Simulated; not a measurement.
Lattice dynamics of CsHgBr3 (Pm-3m). The structure is cubic, space group Pm-3m (No. 221). Conventional cell: a = 5.533 Å, b = 5.533 Å, c = 5.533 Å, α = 90.00°, β = 90.00°, γ = 90.00°. Nearest to Cs lie 12 Br at 3.91 Å. Hg has 6 Br at 2.77 Å nearest. Br has 2 Hg at 2.77 Å and 4 Cs at 3.91 Å nearest. Farther neighbours and most contacts between anions are not listed. The calculation used DFT PBEsol, scalar-relativistic, plane waves, PAW; PAW set soft_1, with cutoff 420 eV, 6×6×6 k-mesh, 2×2×2 q-mesh, Methfessel-Paxton occupations, smearing width 0.2 eV, PAW set soft 1 in one of its runs. The space group after relaxation (within 0.01 Å) is Pm-3m, the volume per atom is 33.9 Å³ and the electronic character is no gap on this mesh. The highest optical mode at the zone centre (no LO-TO term) is 148 cm⁻¹, the lowest optical zone-centre mode is 28.2 cm⁻¹ and the lowest mode on the q mesh (acoustic modes at Γ apart) is -85.0 cm⁻¹. The highest frequency on the path or at a solved wavevector is 170 cm⁻¹. For “imaginary modes on the 2×2×2 q mesh” the answer is yes. It took 5 runs, 3.8 min in all on 4 threads of Arm Neoverse V2, shared host (the runs of this entry). Modes are clearly imaginary (beyond 10i cm⁻¹) at 2 of the 4 irreducible wavevectors, most at q = (-0.5, -0.5, -0.5) (85.0i cm⁻¹), so this structure is not a minimum of the energy. The optical modes at Γ span 28 to 148 cm⁻¹. The database entry behind the starting cell is an old determination (1928). The program's warnings: vibrations at or below zero. With no gap, or one that is small against the smearing, the frequencies hang on the k mesh and the smearing, most of all near Kohn anomalies. Spin-orbit coupling is left out, which can matter for the heavy elements here. The PAW files were made for PBE and serve the other functionals too. These are harmonic frequencies at zero temperature: anharmonic shifts, linewidths and thermal expansion are left out.

```xyz
5
Lattice="5.5331 0.0000 0.0000 0.0000 5.5331 0.0000 0.0000 0.0000 5.5331" Properties=species:S:1:pos:R:3 pbc="T T T"
Cs    0.0000    0.0000    0.0000
Hg    2.7666    2.7666    2.7666
Br    0.0000    2.7666    2.7666
Br    2.7666    0.0000    2.7666
Br    2.7666    2.7666    0.0000
```

[Logs are printed without paths, hosts, clocks, repeated set-up lines and the standing remarks that a program may print on its own settings, such as how far it seeks lower states.]

[Hosts, paths, dates, database ids (printed as entryN), source tags and the programs' standing remarks are cut or masked in the printed files.]
